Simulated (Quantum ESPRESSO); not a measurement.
Computed results, one entry a study.

```json
{"subject": "ZnS (F-43m): from the cell to the phonon bands", "lattice_ang": [[-2.724, 0.0, 2.724], [0.0, 2.724, 2.724], [-2.724, 2.724, 0.0]], "atoms": [["Zn", 0.25, 0.25, 0.25], ["S", 0.0, 0.0, 0.0]], "method": "DFT PBE, scalar-relativistic, plane waves, PseudoDojo norm-conserving pseudopotentials", "program": "Quantum ESPRESSO 7.5", "settings_of_one_run": "cutoff 92 Ry, 10×10×10 k-mesh, fixed occupations, response threshold 1.00e-18, field response on, 2×2×2 q-mesh", "notes": "The database entry behind the starting cell differs from later determinations by our own check (about 0.1 % short). These are harmonic frequencies at zero temperature: anharmonic shifts and linewidths and thermal expansion are left out. The q mesh stands for a supercell only 7.7 Å across, so branches between the solved wavevectors are rough.", "results": {"space_group_after_relaxation": "F-43m", "volume_per_atom": "20.2 Å³", "gap_on_the_k_mesh": "2.01 eV", "highest_optical_zone_centre_mode_no_lo_to_term": "259.5 cm⁻¹", "highest_mode_moved_by_the_lo_to_term": "326.1 cm⁻¹", "mean_high_frequency_dielectric_constant": "6.01", "largest_born_charge_in_size_third_of_the_trace": "2.04 e", "mean_static_dielectric_constant": "9.48", "q_mesh": "2×2×2", "lowest_mode_on_the_q_mesh_acoustic_ones_at_the_zone_centre_apart": "70.0 cm⁻¹", "zero_point_energy_per_atom": "37.6 meV", "heat_capacity_at_300_k": "22.8 J/(mol atoms K)", "vibrational_entropy_at_300_k": "30.5 J/(mol atoms K)", "imaginary_modes_on_the_q_mesh": "none"}}
```

Measured cost of this study's runs, whether or not they are used above (PBE, ZnS, 2 atoms), on shared hosts:

| program | run | k-mesh | cutoff | q-mesh | hardware | runs | wall time |
| --- | --- | --- | --- | --- | --- | --- | --- |
| Quantum ESPRESSO's pw.x | SCF | 6×6×6 | 92 Ry | – | 4 MPI ranks of Arm Neoverse V1 | 1 | 5.4 s |
| Quantum ESPRESSO's pw.x | cell relaxation | 10×10×10 | 110 Ry | – | 4 MPI ranks of Arm Neoverse V1 | 1 | 1.8 min |
| Quantum ESPRESSO's pw.x | SCF | 10×10×10 | 92 Ry | – | 4 MPI ranks of Arm Neoverse V1 | 4 | 18 to 55 s each |
| Quantum ESPRESSO's ph.x | phonons by linear response | 10×10×10 | 92 Ry | 2×2×2 | 4 MPI ranks of Arm Neoverse V1 | 1 | 38 min |
| Quantum ESPRESSO's q2r.x | real-space force constants | 10×10×10 | 92 Ry | 2×2×2 | 1 thread of Arm Neoverse V1 | 1 | 0.48 s |
| Quantum ESPRESSO's matdyn.x | phonon dispersion | 10×10×10 | 92 Ry | 2×2×2 | 1 thread of Arm Neoverse V1 | 2 | 0.47 to 0.48 s each |
| Quantum ESPRESSO's matdyn.x | phonon density of states | 10×10×10 | 92 Ry | 2×2×2 | 1 thread of Arm Neoverse V1 | 1 | 2.5 s |
| Quantum ESPRESSO's dynmat.x | zone-centre modes, IR and Raman | 10×10×10 | 92 Ry | – | 1 thread of Arm Neoverse V1 | 2 | 0.45 to 0.46 s each |
| Quantum ESPRESSO's dynmat.x | zone-centre modes, IR and Raman (altered settings) | 10×10×10 | 92 Ry | – | 1 thread of Arm Neoverse V1 | 1 | 0.46 s |
| Quantum ESPRESSO's ph.x | phonons by linear response | 10×10×10 | 92 Ry | – | 4 MPI ranks of Arm Neoverse V1 | 2 | 9 to 9.1 min each |

Each time is that of one step. Some steps read the files of earlier runs, which need not all be listed here.

[Host names and launcher messages were left out of these logs when they were recorded.]

[Logs are printed without paths, hosts, clocks, repeated set-up lines and the standing remarks that a program may print on its own settings, such as how far it seeks lower states.]

[Hosts, paths, dates, database ids (printed as entryN), source tags and the programs' standing remarks are cut or masked in the printed files.]
